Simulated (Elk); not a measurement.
**AgCl (Chlorargyrite): what the settings do to the optical spectrum**

Settings are changed, step by step, from a base run on AgCl (Chlorargyrite). The cell comes from an older database entry, whose edges can differ from later determinations, mostly by under a per cent.

Program: Elk 11.2.3 (patched build). Level of theory: DFT, LDA, all-electron APW+lo, Dirac cores, scalar-relativistic bands, independent-particle optical response without local fields. Results are calculated unless marked as measured.

The database entry behind the starting cell differs from later determinations by our own check (an axis about 1.4 % short against later determinations), so it need not match the best structure at ambient conditions.

## (1) Set-up

The structure is cubic, space group Fm-3m (No. 225). Conventional cell: a = 5.470 Å, b = 5.470 Å, c = 5.470 Å, α = 90.00°, β = 90.00°, γ = 90.00°. Nearest to Ag lie 6 Cl at 2.73 Å. Nearest to Cl lie 6 Ag at 2.73 Å. Farther neighbours and most contacts between anions are not listed.

## (2) Ground state

The self-consistent density comes first; it also tells whether there is a gap, which decides the occupations and the need for a Drude term.

This step: DFT, LDA, all-electron APW+lo, Dirac cores, scalar-relativistic bands, ground state (Elk 11.2.3 (patched build)).

elk.in

```
tasks
  0
  120

xctype
  3

nempty
  12

lorbcnd
  .true.

rgkmax
  7.0

swidth
  0.0018375

maxscl
  100

epsengy
  1e-05

sppath
  './'

avec
  0.000000000000 5.168400950851 5.168400950851
  5.168400950851 0.000000000000 5.168400950851
  5.168400950851 5.168400950851 0.000000000000

atoms
  2
  'Ag.in'
  1
  0.000000000000 0.000000000000 0.000000000000   0.000 0.000 0.000
  'Cl.in'
  1
  0.500000000000 0.500000000000 0.500000000000   0.000 0.000 0.000

ngridk
  10 10 10
```

Launch:

```
> OMP_NUM_THREADS=4 elk
```

Numbers of over 12 decimals in the logs are rounded to 6 here.

The program printed:

```text
┌─────────────────────────┐
│ Elk code version 11.2.3 │
└─────────────────────────┘

All units are atomic (Hartree, Bohr, etc.)

┌─────────────────────────────────────────────────┐
│ Ground-state run starting from atomic densities │
└─────────────────────────────────────────────────┘

Lattice vectors :
   0.000000000       5.168400951       5.168400951
   5.168400951       0.000000000       5.168400951
   5.168400951       5.168400951       0.000000000

Reciprocal lattice vectors :
 -0.6078461566      0.6078461566      0.6078461566
[...]
Charges :
 core                        :    38.00000000
 valence                     :    26.00000000
 interstitial                :    2.588856952
 muffin-tins (core leakage)
  species : 1 (Ag)
   atom 1                    :    45.80870520     ( -0.5336275180E-05)
  species : 2 (Cl)
   atom 1                    :    15.60243784     (  0.7520507461E-05)
 total in muffin-tins        :    61.41114305
 total calculated charge     :    63.99970592
 total charge                :    64.00000000
 error                       :   0.2940839349E-03

┌──────────────────────────────┐
│ Self-consistent loop stopped │
└──────────────────────────────┘

Wrote STATE.OUT
[key lines of the parts left out:]
total energy                :     -5772.6622082506
```

Run time: 6.6 s. Hardware: 4 threads of Arm Neoverse V1, shared host; peak memory 0.08 GiB; 20 s of CPU time.

This step gave:

```
total energy           : -5773 Ha
Fermi energy           : 3.361 eV
DOS at the Fermi level : 0.001048 states/eV/cell
gap on the k-mesh      : 0.6034 eV
direct gap on the mesh : 3.006 eV
```

There is a gap, 0.60 eV on this mesh (points off the mesh can give less), so no carriers' term is needed.

## (3) Independent particles

With the density converged, the vertical transitions are summed over the zone.

This step: DFT, LDA, all-electron APW+lo, Dirac cores, scalar-relativistic bands, independent-particle optical response without local fields (Elk 11.2.3 (patched build)).

elk.in, as its differences from that of step 2:

```diff
@@ -1,4 +1,6 @@
 tasks
-  0
-  120
+  121
+
+optcomp
+  1 1
 
@@ -17,9 +19,7 @@
 swidth
-  0.0018375
+  0.0055124
 
-maxscl
-  100
-
-epsengy
-  1e-05
+wplot
+  400 100 0
+  0.0 0.58799
```

Launch:

```
> OMP_NUM_THREADS=4 elk
```

The program printed:

```text
┌─────────────────────────────────┐
│ Elk code version 11.2.3 started │
└─────────────────────────────────┘

┌────────────────────┐
│ Current task : 121 │
└────────────────────┘

Info(dielectric):
 dielectric tensor written to EPSILON_ij.OUT
 optical conductivity written to SIGMA_ij.OUT
 for components
  i = 1, j = 1

┌──────────────────┐
│ Elk code stopped │
└──────────────────┘
```

The job ended after 1.4 s (4 threads; peak memory 0.03 GiB).

This step gave:

```
electronic dielectric constant ε∞, mean over x, y and z (by symmetry where fewer were run) : 5.683
main peak of Im epsilon, first axis                                                        : 4.625 eV
```

Values under the direct gap are tails of Lorentzian lines. The Im ε, E ∥ x by photon energy; read off at these points:

```tsv
photon energy (eV)	Im ε, E ∥ x
0.00	0
0.50	0.0251
1.00	0.0547
1.50	0.0972
2.00	0.174
2.50	0.393
3.00	2.51
3.50	3.89
4.00	5.19
4.50	7.74
4.64	8.47
5.00	7.06
5.50	4.24
6.00	4.65
6.50	3.82
7.00	3.40
7.50	3.12
8.00	5.07
8.16	5.65
8.50	5.13
9.00	4.41
9.50	3.52
10.00	4.43
10.08	4.50
10.50	3.48
11.00	2.43
11.50	2.75
12.00	2.88
12.50	2.12
13.00	1.79
13.50	1.4
14.00	1.03
14.50	1.18
15.00	0.934
15.50	1.22
```

## (4) RPA with local fields

Local fields let the induced charge screen the field inside the cell, which as a rule lowers ε, most along directions where the density is uneven.

This step: DFT, LDA, all-electron APW+lo, Dirac cores, scalar-relativistic bands, RPA, optical limit (Elk 11.2.3 (patched build)).

elk.in, as its differences from that of step 3:

```diff
@@ -1,3 +1,9 @@
 tasks
-  121
+  320
+
+fxctype
+  1
+
+gmaxrf
+  2.0
```

Launch:

```
> OMP_NUM_THREADS=4 elk
```

The program printed:

```text
┌─────────────────────────────────┐
│ Elk code version 11.2.3 started │
└─────────────────────────────────┘

┌────────────────────┐
│ Current task : 320 │
└────────────────────┘

Info(tddftlr):
 Dielectric tensor written to EPSILON_TDDFT_ij.OUT
 Inverse written to EPSINV_TDDFT_ij.OUT
 Macroscopic part written to EPSM_TDDFT_ij.OUT
 for components
  i = 1, j = 1

 Faraday angle parameters Δδ and Δβ written to FARADAY.OUT
 MOKE Kerr angle written to KERR_TDDFT.OUT
 Magnetic linear dichroism (MLD) spectrum written to MLD.OUT

 Note that the q-vector is zero and therefore the head of the
 tensor is a 3 × 3 matrix and the wings are 3 × ngrf matrices

┌──────────────────┐
│ Elk code stopped │
└──────────────────┘
```

Wall time 1.8 min (4 threads); peak memory 0.05 GiB.

Numbers from this step:

| Item | Value |
| --- | --- |
| electronic dielectric constant ε∞, mean over x, y and z (by symmetry where fewer were run) | 5.379 |
| main peak of Im epsilon, first axis | 4.627 eV |

The runs together. Table of Im ε by photon energy; read off at these points:

```tsv
photon energy (eV)	base run	RPA with local fields
0.00	0	-
0.50	0.0251	0.0246
1.00	0.0547	0.0538
1.50	0.0972	0.0961
2.00	0.174	0.173
2.50	0.393	0.396
3.00	2.51	2.58
3.50	3.89	4.04
4.00	5.19	5.35
4.50	7.74	7.59
4.64	8.47	8.23
5.00	7.06	6.83
5.50	4.24	4.11
6.00	4.65	4.29
6.50	3.82	3.48
7.00	3.40	3.03
7.50	3.12	2.64
8.00	5.07	4.19
8.16	5.65	4.68
8.50	5.13	4.20
9.00	4.41	3.68
9.50	3.52	2.86
10.00	4.43	3.27
10.08	4.50	3.44
10.50	3.48	3.03
11.00	2.43	1.97
11.50	2.75	1.95
12.00	2.88	2.09
12.50	2.12	2.00
13.00	1.79	1.86
13.50	1.4	1.59
14.00	1.03	1.15
14.50	1.18	1.18
15.00	0.934	0.859
15.50	1.22	1.09
```

ε∞ goes from 5.68 to 5.38 and the main peak stays at 4.63 eV, at 15 times the base run's time with the bands' step included (this step alone took 1.8 min, against 1.4 s).

## (5) Bootstrap kernel

A long-range kernel whose strength is iterated with ε.

This step: DFT, LDA, all-electron APW+lo, Dirac cores, scalar-relativistic bands, linear-response TDDFT with the bootstrap kernel, optical limit (Elk 11.2.3 (patched build)).

elk.in, as its differences from that of step 4:

```diff
@@ -4,3 +4,3 @@
 fxctype
-  1
+  210
```

Launch:

```
> OMP_NUM_THREADS=4 elk
```

The program printed:

```text
┌─────────────────────────────────┐
│ Elk code version 11.2.3 started │
└─────────────────────────────────┘

┌────────────────────┐
│ Current task : 320 │
└────────────────────┘
Info(tddftlr): done 10 bootstrap iterations
 head of matrix v⁻¹⸍² f_xc v⁻¹⸍² :   0.1514782405
  multiplied by -4π gives α :   -1.903531710

Info(tddftlr):
 Dielectric tensor written to EPSILON_TDDFT_ij.OUT
 Inverse written to EPSINV_TDDFT_ij.OUT
 Macroscopic part written to EPSM_TDDFT_ij.OUT
 for components
  i = 1, j = 1

 Faraday angle parameters Δδ and Δβ written to FARADAY.OUT
 MOKE Kerr angle written to KERR_TDDFT.OUT
 Magnetic linear dichroism (MLD) spectrum written to MLD.OUT

 Note that the q-vector is zero and therefore the head of the
 tensor is a 3 × 3 matrix and the wings are 3 × ngrf matrices

┌──────────────────┐
│ Elk code stopped │
└──────────────────┘
```

The job ended after 1.8 min (4 threads; peak memory 0.05 GiB).

This step gave:

| Item | Value |
| --- | --- |
| electronic dielectric constant ε∞, mean over x, y and z (by symmetry where fewer were run) | 6.117 |
| main peak of Im epsilon, first axis | 4.344 eV |

The runs together. Im ε against photon energy; read off at these points:

```tsv
photon energy (eV)	RPA with local fields	bootstrap kernel
0.50	0.0246	0.0339
1.00	0.0538	0.0748
1.50	0.0961	0.136
2.00	0.173	0.255
2.50	0.396	0.626
3.00	2.58	4.45
3.50	4.04	6.38
4.00	5.35	7.67
4.36	7.26	9.99
4.50	7.59	9.49
4.64	8.23	9.10
5.00	6.83	6.94
5.50	4.11	4.15
6.00	4.29	4.34
6.50	3.48	3.54
7.00	3.03	3.11
7.50	2.64	2.87
8.00	4.19	4.47
8.12	4.62	4.80
8.16	4.68	4.77
8.50	4.20	4.13
9.00	3.68	3.50
9.50	2.86	2.75
10.00	3.27	3.26
10.12	3.45	3.35
10.50	3.03	2.76
11.00	1.97	1.84
11.50	1.95	1.89
12.00	2.09	2.04
12.50	2.00	1.89
13.00	1.86	1.74
13.50	1.59	1.48
14.00	1.15	1.08
14.50	1.18	1.11
15.00	0.859	0.820
15.50	1.09	1.06
```

Against “RPA with local fields”: ε∞ goes from 5.38 to 6.12 and the main peak goes from 4.63 to 4.34 eV, at about the same cost with the bands' step included (this step alone took 1.8 min, against 1.8 min).

## (6) Ground state with PBE

The potential changes, so the ground state is converged anew from the last density.

This step: DFT, PBE, all-electron APW+lo, Dirac cores, scalar-relativistic bands, ground state (Elk 11.2.3 (patched build)).

elk.in, as its differences from that of step 5:

```diff
@@ -1,15 +1,7 @@
 tasks
-  320
-
-fxctype
-  210
-
-gmaxrf
-  2.0
-
-optcomp
-  1 1
+  1
+  120
 
 xctype
-  3
+  20
 
@@ -25,7 +17,9 @@
 swidth
-  0.0055124
+  0.0018375
 
-wplot
-  400 100 0
-  0.0 0.58799
+maxscl
+  100
+
+epsengy
+  1e-05
```

Launch:

```
> OMP_NUM_THREADS=4 elk
```

The program printed:

```text
clear             :     -638.22344422821
 electron-nuclear            :     -12744.422159847
 Hartree                     :      1762.5449866180
 Madelung                    :     -7002.7895448764
 xc potential                :     -228.77464091869
 exchange                    :     -174.39241120910
 correlation                 :     -3.182553
 electron entropic           :    -0.70286476519457E-06
 total energy                :     -5777.2836346476

Density of states at Fermi energy :   0.2757629068E-01
 (states/Hartree/unit cell)

[...]
Charges :
 core                        :    38.00000000
 valence                     :    26.00000000
 interstitial                :    2.546446019
 muffin-tins (core leakage)
  species : 1 (Ag)
   atom 1                    :    45.80642039     ( -0.3322551407E-06)
  species : 2 (Cl)
   atom 1                    :    15.64713359     (  0.1502849085E-04)
 total in muffin-tins        :    61.45355398
 total calculated charge     :    63.99969155
 total charge                :    64.00000000
 error                       :   0.3084456068E-03

┌──────────────────────────────┐
│ Self-consistent loop stopped │
└──────────────────────────────┘

Wrote STATE.OUT
[key lines of the parts left out:]
total energy                :     -5778.8299363901
```

The job ended after 9.2 s (4 threads; peak memory 0.08 GiB).

Read-outs, printed or worked out from the files:

* total energy: -5779 Ha
* Fermi energy: 3.770 eV
* DOS at the Fermi level: 6.59e-5 states/eV/cell
* gap on the k-mesh: 0.8833 eV
* direct gap on the mesh: 3.241 eV

With PBE the gap on the mesh is 0.88 eV, against 0.60 eV in the first ground state.

## (7) Functional PBE

Another local or semilocal functional on the same cell shows how much of the result is the choice of functional.

This step: DFT, PBE, all-electron APW+lo, Dirac cores, scalar-relativistic bands, independent-particle optical response without local fields (Elk 11.2.3 (patched build)).

elk.in, as its differences from that of step 6:

```diff
@@ -1,4 +1,6 @@
 tasks
-  1
-  120
+  121
+
+optcomp
+  1 1
 
@@ -17,9 +19,7 @@
 swidth
-  0.0018375
+  0.0055124
 
-maxscl
-  100
-
-epsengy
-  1e-05
+wplot
+  400 100 0
+  0.0 0.58799
```

Launch:

```
> OMP_NUM_THREADS=4 elk
```

The program printed:

```text
┌─────────────────────────────────┐
│ Elk code version 11.2.3 started │
└─────────────────────────────────┘

Info(readinput): the functional depends on the density's gradient
 muffin-tin radial points multiplied by    2.00000
 (not where nrmtscf is given)

┌────────────────────┐
│ Current task : 121 │
└────────────────────┘

Info(dielectric):
 dielectric tensor written to EPSILON_ij.OUT
 optical conductivity written to SIGMA_ij.OUT
 for components
  i = 1, j = 1

┌──────────────────┐
│ Elk code stopped │
└──────────────────┘
```

Run time: 1.5 s. Hardware: 4 threads; peak memory 0.03 GiB.

Read-outs, printed or worked out from the files:

* electronic dielectric constant ε∞, mean over x, y and z (by symmetry where fewer were run): 5.243
* main peak of Im epsilon, first axis: 4.809 eV

The runs together. Table of Im ε by photon energy; read off at these points:

```tsv
photon energy (eV)	base run	functional PBE
0.00	0	0
0.50	0.0251	0.0195
1.00	0.0547	0.0421
1.50	0.0972	0.0727
2.00	0.174	0.122
2.50	0.393	0.232
3.00	2.51	0.764
3.50	3.89	2.22
4.00	5.19	3.49
4.50	7.74	6.23
4.64	8.47	6.94
4.80	7.09	7.71
5.00	7.06	6.38
5.50	4.24	4.37
6.00	4.65	4.05
6.50	3.82	3.82
7.00	3.40	3.29
7.50	3.12	3.11
8.00	5.07	4.66
8.16	5.65	4.90
8.36	5.03	5.43
8.50	5.13	5.02
9.00	4.41	4.48
9.50	3.52	3.80
10.00	4.43	3.83
10.08	4.50	4.09
10.50	3.48	4.09
11.00	2.43	2.66
11.50	2.75	2.42
12.00	2.88	2.71
12.50	2.12	2.41
13.00	1.79	1.93
13.50	1.4	1.55
14.00	1.03	1.01
14.50	1.18	1.15
15.00	0.934	0.928
15.50	1.22	1.19
```

ε∞ goes from 5.68 to 5.24 and the main peak goes from 4.63 to 4.81 eV, at 1.3 times the base run's time with the bands' step included (this step alone took 1.5 s, against 1.4 s).

## (8) Ground state with TB-mBJ

This step: DFT, mBJ, all-electron APW+lo, Dirac cores, scalar-relativistic bands, ground state (Elk 11.2.3 (patched build)).

elk.in, as its differences from that of step 7:

```diff
@@ -1,9 +1,10 @@
 tasks
-  121
-
-optcomp
-  1 1
+  1
+  120
 
 xctype
-  20
+  100 208 12
+
+metagga
+  .true.
 
@@ -19,7 +20,9 @@
 swidth
-  0.0055124
+  0.0018375
 
-wplot
-  400 100 0
-  0.0 0.58799
+maxscl
+  100
+
+epsengy
+  1e-05
```

Launch:

```
> OMP_NUM_THREADS=4 elk
```

The program printed:

```text
     1763.7894347130
 Madelung                    :     -7007.5829325567
 xc potential                :     -233.86735066456
 exchange                    :      0.000000
 correlation                 :      0.000000
 electron entropic           :    -0.51417512987503E-07
 total energy                :     -5598.9431405879

Density of states at Fermi energy :   0.1453646473E-02
 (states/Hartree/unit cell)

Estimated indirect band gap :   0.3323322115E-01
 from k-point 6 to k-point 1
Estimated direct band gap   :   0.1197190445
[...]
valence                     :    26.00000000
 interstitial                :    2.290096510
 muffin-tins (core leakage)
  species : 1 (Ag)
   atom 1                    :    45.80555345     ( -0.3221369838E-07)
  species : 2 (Cl)
   atom 1                    :    15.90435004     (  0.1479972335E-04)
 total in muffin-tins        :    61.70990349
 total calculated charge     :    63.99969858
 total charge                :    64.00000000
 error                       :   0.3014202113E-03

Tran-Blaha '09 constant c :    1.352896568

┌──────────────────────────────┐
│ Self-consistent loop stopped │
└──────────────────────────────┘

Wrote STATE.OUT
[key lines of the parts left out:]
total energy                :     -5600.5565429399
```

Wall time 41 s (4 threads); peak memory 0.16 GiB; 2.2 min of CPU time.

Read-outs, printed or worked out from the files:

- Fermi energy: 5.175 eV
- DOS at the Fermi level: 2.00e-9 states/eV/cell
- gap on the k-mesh: 3.072 eV
- direct gap on the mesh: 5.000 eV

With TB-mBJ the gap on the mesh is 3.07 eV, against 0.60 eV in the first ground state.

## (9) Functional TB-mBJ

The TB-mBJ potential is a meta-GGA potential fitted to gaps; it has no energy functional, so it serves for bands and spectra only.

This step: DFT, mBJ, all-electron APW+lo, Dirac cores, scalar-relativistic bands, independent-particle optical response without local fields (Elk 11.2.3 (patched build)).

elk.in, as its differences from that of step 8:

```diff
@@ -1,4 +1,6 @@
 tasks
-  1
-  120
+  121
+
+optcomp
+  1 1
 
@@ -20,9 +22,7 @@
 swidth
-  0.0018375
+  0.0055124
 
-maxscl
-  100
-
-epsengy
-  1e-05
+wplot
+  400 100 0
+  0.0 0.58799
```

Launch:

```
> OMP_NUM_THREADS=4 elk
```

The program printed:

```text
┌─────────────────────────────────┐
│ Elk code version 11.2.3 started │
└─────────────────────────────────┘

Info(readinput): parameters set by metagga option
 lmaxi : 2
 gmaxvr :    16.00000000
 nrmtscf :    3.000000000
 msmgmt : 4
 epspot :    1000000.000
 epsengy :   0.1000000000E-05
 rminall :   0.1000000000E-04

┌────────────────────┐
│ Current task : 121 │
└────────────────────┘

Info(dielectric):
 dielectric tensor written to EPSILON_ij.OUT
 optical conductivity written to SIGMA_ij.OUT
 for components
  i = 1, j = 1

┌──────────────────┐
│ Elk code stopped │
└──────────────────┘
```

It took 1.6 s on 4 threads; peak memory 0.05 GiB.

Read-outs, printed or worked out from the files:

- electronic dielectric constant ε∞, mean over x, y and z (by symmetry where fewer were run): 3.382
- main peak of Im epsilon, first axis: 10.16 eV

TB-mBJ gaps from this build of Elk lie 0.1 to 0.25 eV off published all-electron values in test cases.

The runs together. The Im ε by photon energy; read off at these points:

```tsv
photon energy (eV)	base run	functional TB-mBJ
0.00	0	0
0.50	0.0251	0.00454
1.00	0.0547	0.00935
1.50	0.0972	0.0147
2.00	0.174	0.0211
2.50	0.393	0.0292
3.00	2.51	0.0402
3.50	3.89	0.0568
4.00	5.19	0.0859
4.50	7.74	0.157
4.64	8.47	0.203
5.00	7.06	0.680
5.50	4.24	1.24
6.00	4.65	2.25
6.50	3.82	3.87
7.00	3.40	2.99
7.50	3.12	2.34
8.00	5.07	2.93
8.16	5.65	2.73
8.50	5.13	2.45
9.00	4.41	2.77
9.50	3.52	4.09
10.00	4.43	4.62
10.08	4.50	4.62
10.16	4.40	4.67
10.50	3.48	4.44
11.00	2.43	4.05
11.50	2.75	2.78
12.00	2.88	2.56
12.50	2.12	2.97
13.00	1.79	2.86
13.50	1.4	2.85
14.00	1.03	2.34
14.50	1.18	1.85
15.00	0.934	1.58
15.50	1.22	1.23
```

ε∞ goes from 5.68 to 3.38 and the main peak, at 4.63 eV before, now lies at 10.2 eV, at 5.4 times the base run's time with the bands' step included (this step alone took 1.6 s, against 1.4 s).

## (10) RPA with local fields, TB-mBJ

This step: DFT, mBJ, all-electron APW+lo, Dirac cores, scalar-relativistic bands, RPA, optical limit (Elk 11.2.3 (patched build)).

elk.in, as its differences from that of step 9:

```diff
@@ -1,3 +1,9 @@
 tasks
-  121
+  320
+
+fxctype
+  1
+
+gmaxrf
+  2.0
```

Launch:

```
> OMP_NUM_THREADS=4 elk
```

The program printed:

```text
┌─────────────────────────────────┐
│ Elk code version 11.2.3 started │
└─────────────────────────────────┘

Info(readinput): parameters set by metagga option
 lmaxi : 2
 gmaxvr :    16.00000000
 nrmtscf :    3.000000000
 msmgmt : 4
 epspot :    1000000.000
 epsengy :   0.1000000000E-05
 rminall :   0.1000000000E-04

┌────────────────────┐
│ Current task : 320 │
└────────────────────┘

Info(tddftlr):
 Dielectric tensor written to EPSILON_TDDFT_ij.OUT
 Inverse written to EPSINV_TDDFT_ij.OUT
 Macroscopic part written to EPSM_TDDFT_ij.OUT
 for components
  i = 1, j = 1

 Faraday angle parameters Δδ and Δβ written to FARADAY.OUT
 MOKE Kerr angle written to KERR_TDDFT.OUT
 Magnetic linear dichroism (MLD) spectrum written to MLD.OUT

 Note that the q-vector is zero and therefore the head of the
 tensor is a 3 × 3 matrix and the wings are 3 × ngrf matrices

┌──────────────────┐
│ Elk code stopped │
└──────────────────┘
```

Run time: 3.1 min. Hardware: 4 threads; peak memory 0.1 GiB.

This step gave:

- electronic dielectric constant ε∞, mean over x, y and z (by symmetry where fewer were run): 3.103
- main peak of Im epsilon, first axis: 6.480 eV

TB-mBJ gaps from this build of Elk lie 0.1 to 0.25 eV off published all-electron values in test cases.

The runs together. The Im ε by photon energy; read off at these points:

```tsv
photon energy (eV)	functional TB-mBJ	RPA with local fields, TB-mBJ
0.00	0	-
0.50	0.00454	0.00411
1.00	0.00935	0.00848
1.50	0.0147	0.0134
2.00	0.0211	0.0193
2.50	0.0292	0.0268
3.00	0.0402	0.0372
3.50	0.0568	0.0531
4.00	0.0859	0.0817
4.50	0.157	0.154
5.00	0.680	0.703
5.50	1.24	1.28
6.00	2.25	2.23
6.50	3.87	3.74
7.00	2.99	2.80
7.50	2.34	2.14
8.00	2.93	2.53
8.50	2.45	2.12
9.00	2.77	2.26
9.50	4.09	3.15
10.00	4.62	3.49
10.16	4.67	3.54
10.44	4.54	3.58
10.50	4.44	3.54
11.00	4.05	3.16
11.50	2.78	2.22
12.00	2.56	1.79
12.40	3.05	1.81
12.50	2.97	1.79
13.00	2.86	1.86
13.50	2.85	1.83
14.00	2.34	2.15
14.50	1.85	1.77
15.00	1.58	1.56
15.50	1.23	1.46
```

Against “functional TB-mBJ”: ε∞ goes from 3.38 to 3.10 and the main peak, at 10.2 eV before, now lies at 6.48 eV (another peak of like height takes the lead), at 5.3 times that run's time with the bands' step included (this step alone took 3.1 min, against 1.6 s).

(Continued in part 2 of 2.)

[Machine, clock and banner lines and Python warnings are left out of the logs.]

[Logs are printed without paths, hosts, clocks, repeated set-up lines and the standing remarks that a program may print on its own settings, such as how far it seeks lower states.]

[Hosts, paths, dates, database ids (printed as entryN), source tags and the programs' standing remarks are cut or masked in the printed files.]
